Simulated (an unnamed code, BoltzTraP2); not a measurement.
# MoS2: band edges, effective masses and transport

Wanted: the gap, valleys, effective masses and constant-relaxation-time transport of MoS2.

Calculated with the unnamed code; DFT PBEsol, scalar-relativistic, plane waves, PAW.

## 1. Starting point

It takes space group R3m (No. 160, trigonal). The conventional cell has a = 3.160 Å, b = 3.160 Å, c = 18.450 Å, α = 90.00°, β = 90.00°, γ = 120.00°. Nearest to Mo lie 6 S at 2.39 Å. Nearest to S lie 3 Mo at 2.39 Å. S has 3 Mo at 2.39 Å nearest. Farther neighbours and most contacts between anions are not listed.

Structure file:

```cif
data_structure
_symmetry_space_group_name_H-M 'R3m:H'
_symmetry_Int_Tables_number 160
_cell_length_a 3.1600
_cell_length_b 3.1600
_cell_length_c 18.4500
_cell_angle_alpha 90.000
_cell_angle_beta 90.000
_cell_angle_gamma 120.000
_cell_volume 159.55
loop_
_atom_site_label
_atom_site_type_symbol
_atom_site_symmetry_multiplicity
_atom_site_Wyckoff_symbol
_atom_site_fract_x
_atom_site_fract_y
_atom_site_fract_z
_atom_site_occupancy
Mo1 Mo 3 a 0.00000 0.00000 0.00000 1
S1 S 3 a 0.00000 0.00000 0.25000 1
S2 S 3 a 0.33333 0.66667 0.08367 1
```

## 2. A first look on a coarse mesh

A coarse mesh with broad smearing shows cheaply whether there is a gap and how far the cell is from rest. The later settings follow from it.

File input.yaml:

```yaml
crystal:
  lattice:
    - [1.58, 0.912213, 6.15]
    - [-1.58, 0.912213, 6.15]
    - [0.0, -1.824427, 6.15]
  atoms:
    - { symbol: Mo, position: [1.0, 0.0, 0.0] }
    - { symbol: S, position: [0.25, 0.25, 0.25] }
    - { symbol: S, position: [0.417, 0.417, 0.417] }
kpoints:
  mp_grid: { grid: [6, 6, 6] }
hamiltonian:
  xc: pbesol
scf:
  occupations: { method: gaussian, width: 0.1 }
output:
  forces: true
  stress: true
  eigenvalues: true
```

On the command line:

```sh
> dft run input.yaml --threads 2 --pin off --max-ram 5120MiB --backend cpu --events-out ev --progress --plain --runs-dir out
```

Numbers of over 12 decimals in the logs are rounded to 6 here.

The log of the run:

```text
basis.fft_grid_basis auto: the FFT boxes are laid along the combinations [[1, 0, -1], [0, 1, -1], [0, 0, 1]] of the cell's own vectors, 3.160, 3.160 and 6.415 Å long. The dense box has 24×24×45 points. Along the cell's own vectors, as sized, it would have 45×45×45, 3.52 times as many. Of the 6 symmetry operations that the crystal satisfies within crystal.symmetry.tolerance (time reversal apart; of a slab, those that  [...]
Engine: dft, x86_64-unknown-linux-gnu
Pseudopotentials: kind: paw
Pseudopotential: Mo, paw, valence charge 14, recommended cutoff 420 eV (normal), Mo.paw
Pseudopotential: S, paw, valence charge 6, recommended cutoff 420 eV (normal), S.paw
Functional definition: PBEsol
  exchange = pbesol_x
  correlation = pbesol_c
Crystal: 3 atoms, lattice volume = 53.184 Å³
Basis set: ecut = 420 eV, 1011 PW (Γ), FFT grids on a1−a3, a2−a3, a3, exchange–correlation on 48×48×90 points (8 copies of the dense FFT grid, shifted against one another)
Bands: 17, of which v1, the nominal top of the filled ones, is band 13 counted from 1 (12 counted from 0)
Symmetry: 6 space group operations
Space group: R3m (ITA 160), of the structure as read, at distance tolerance 3.8e-5 Å
k-points: 32 of 216 (time reversal used)
Non-local potential: Mo, projectors of the file, l = 0: 3, l = 1: 2, l = 2: 2, l = 3: 1
Non-local potential: S, projectors of the file, l = 0: 2, l = 1: 2, l = 2: 2
PAW form: soft (Blöchl's): semilocal exchange-correlation on the pseudo side does not see the compensation charge
PAW frozen core: Mo, regenerated for the run's functional, and the local potential with it (the file was generated under x = pbe(κ = 0.804, μ = 0.219515), c = pbe(β = 0.066725))
PAW frozen core: S, regenerated for the run's functional, and the local potential with it (the file was generated under x = pbe(κ = 0.804, μ = 0.219515), c = pbe(β = 0.066725))
PAW one-centre angular grid: Mo, 590 points (default); XC on 64 Gauss nodes
PAW one-centre angular grid: S, 110 points (default); XC on 64 Gauss nodes
Initial density: superposition of atomic densities (neutral atoms: chi_scale 0, normalization atom), corrected by the library's trained network
Initial wavefunctions: pseudopotential atomic-orbital guess
Functional: x = pbesol(κ = 0.804, μ = 0.123457), c = pbesol(β = 0.046)
SCF iter   1: F=—  HF=-6670.159157 eV  |F-HF|=—  |Δ(HF+E_count)|=         —  Δρ=6.68e-3  dr2=1.63e-2  ethr=1.77e-3  ⟨swp⟩=5.5  Hψ=2913  notcnv=0
preconditioner: auto → none  [insulator: Δε(μ)=0.881 eV  Ē_g=8.227 eV  σ=0.100 eV  W_gap=1.00  n_scr=16 (ndim 8)  ℏωp=21.6 eV  f_vac=0.016  D(μ)=0.00/eV (n_scr^D=0)  ε∞_Penn≈7.9]
SCF iter   2: F=—  HF=-6670.164406 eV  |F-HF|=—  |Δ(HF+E_count)|=   5.25e-3  Δρ=5.28e-3  dr2=3.20e-2  ethr=6.29e-5  ⟨swp⟩=2.3  Hψ=1081  notcnv=0
SCF iter   3: F=—  HF=-6670.162225 eV  |F-HF|=—  |Δ(HF+E_count)|=   2.18e-3  Δρ=3.45e-3  dr2=1.26e-2  ethr=6.29e-5  ⟨swp⟩=2.0  Hψ=815  notcnv=0
SCF iter   4: F=—  HF=-6670.161389 eV  |F-HF|=—  |Δ(HF+E_count)|=   8.36e-4  Δρ=1.56e-3  dr2=1.77e-3  ethr=4.83e-5  ⟨swp⟩=1.0  Hψ=544  notcnv=0
SCF iter   5: F=—  HF=-6670.161394 eV  |F-HF|=—  |Δ(HF+E_count)|=   5.72e-6  Δρ=4.23e-4  dr2=1.49e-4  ethr=6.82e-6  ⟨swp⟩=1.7  Hψ=605  notcnv=0
SCF iter   6: F=—  HF=-6670.161396 eV  |F-HF|=—  |Δ(HF+E_count)|=   1.33e-6  Δρ=1.03e-4  dr2=5.98e-6  ethr=5.73e-7  ⟨swp⟩=2.1  Hψ=740  notcnv=0
SCF iter   7: F=—  HF=-6670.161392 eV  |F-HF|=—  |Δ(HF+E_count)|=   3.40e-6  Δρ=2.99e-5  dr2=2.26e-7  ethr=2.30e-8  ⟨swp⟩=2.2  Hψ=791  notcnv=0
SCF iter   8: F=-6670.161392 eV  HF=-6670.161392 eV  |F-HF|=7.98e-9  |Δ(HF+E_count)|=   2.19e-7  Δρ=4.81e-6  dr2=5.92e-9  ethr=3.85e-10  ⟨swp⟩=5.9  Hψ=2551  notcnv=0
SCF 1 converged in 8 iterations: F = -6670.161392 eV  dr2 = 5.92e-9
  greatest PAW one-centre occupation: 0.999 electrons in one spin orbital (limit 2), on the Mo atom at site 0 (counted from 0), in its partial waves of l = 0
SCF converged after 8 iterations
Free energy (F): -6670.161392 eV
Harris-Foulkes:  -6670.161392 eV  (|F-HF|=7.98e-9)
Internal energy: -6670.161392 eV  (E = F + TS)
E sigma→0 (E₀):  -6670.161392 eV
Fermi energy:    11.446791 eV
--- Per-component energies (eV) ---
  E_band       = -156.107442
  E_kinetic    = 656.856269
  E_local      = -1990.385886  (includes V_loc(G=0)·N_el)
  E_nonlocal   = 201.484488
  E_hartree    = 767.784431
  E_xc         = -375.888282
  E_vxc        = -404.858012  (∫ρ·V_xc dr)
  E_paw        = -4311.943023  (= ΣΔE_a)
  E_vpaw       = -154.772918  (= ΣTr[D̂ρ^β])
  E_aug_tail   = 0.000032  (compensation charges beyond the density's cutoff)
  E_ewald      = -1618.402618
  E_core_change = 0.333198  (= ΣΔE_core)
  E_smearing   = -0.000000  (= −TS)
  E_closure    = -0.000000  (closes the sum)
  Σ components = -6670.161392   (vs F -6670.161392, Δ=0.00e0)
--- Forces (eV/Å), atoms counted from 1 ---
  atom   1  Mo    -0.00000000    -0.00000000     0.08556080
  atom   2  S     -0.00000000     0.00000001    -0.26575310
  atom   3  S      0.00000000    -0.00000000     0.18015804
  max |Σ_I F_I| component: 3.43e-5 eV/Å
--- Stress (GPa, compression-positive) ---
       -0.667696       0.000000       0.000000
        0.000000      -0.667696      -0.000000
        0.000000      -0.000000       2.347904
  P = ⅓ Tr σ = 0.3375 GPa (3.375 kbar)
--- Band table (eV; the first three rows and the last of 32) ---
  k-point 0: bands = [... 9 lower, 8.6545, 8.6545, 9.7415, 9.8025, 13.0198, 13.0198, 13.4604, 13.4604]
  k-point 1: bands = [... 9 lower, 7.9429, 8.0823, 9.6427, 9.8870, 12.4604, 13.0579, 13.0773, 13.6304]
  k-point 2: bands = [... 9 lower, 7.2521, 8.8737, 8.9374, 9.1904, 12.4119, 12.5994, 14.0567, 14.3209]
  k-point 31: bands = [... 9 lower, 7.4963, 8.6816, 8.6816, 11.0121, 13.1166, 13.1166, 13.3251, 13.3251]
```

Elapsed: 3 s, on 2 threads of Intel Xeon Platinum 8375C at 2.90GHz (Ice Lake), shared host; peak memory 0.38 GiB; 4.3 s of CPU time.

Numbers from this step:

```
free energy                         : -6670.1614 eV
pressure                            : 0.3375 GPa
energy per atom                     : -2223.3871 eV
volume per atom                     : 17.73 Å³
VBM k                               : -0.5, -0.5, -0.5
CBM k                               : 0, 0.1667, -0.1667
gap on the ground-state mesh        : 0.8965 eV
direct gap on the ground-state mesh : 1.707 eV
```

Force by atom:

| atom | x (eV/Å) | y (eV/Å) | z (eV/Å) | size |
| --- | --- | --- | --- | --- |
| Mo1 | 0.000 | 0.000 | 0.086 | 0.086 |
| S2 | 0.000 | 0.000 | -0.266 | 0.266 |
| S3 | 0.000 | 0.000 | 0.180 | 0.180 |

The cell starts near rest (0.3 GPa), and the mesh shows a gap of 0.90 eV.

(Continued in part 2 of 4.)

[Launcher and loader lines and one remark on files are left out of these logs.]

[Logs are printed without paths, hosts, clocks, repeated set-up lines and the standing remarks that a program may print on its own settings, such as how far it seeks lower states.]

[Hosts, paths, dates, database ids (printed as entryN), source tags and the programs' standing remarks are cut or masked in the printed files.]
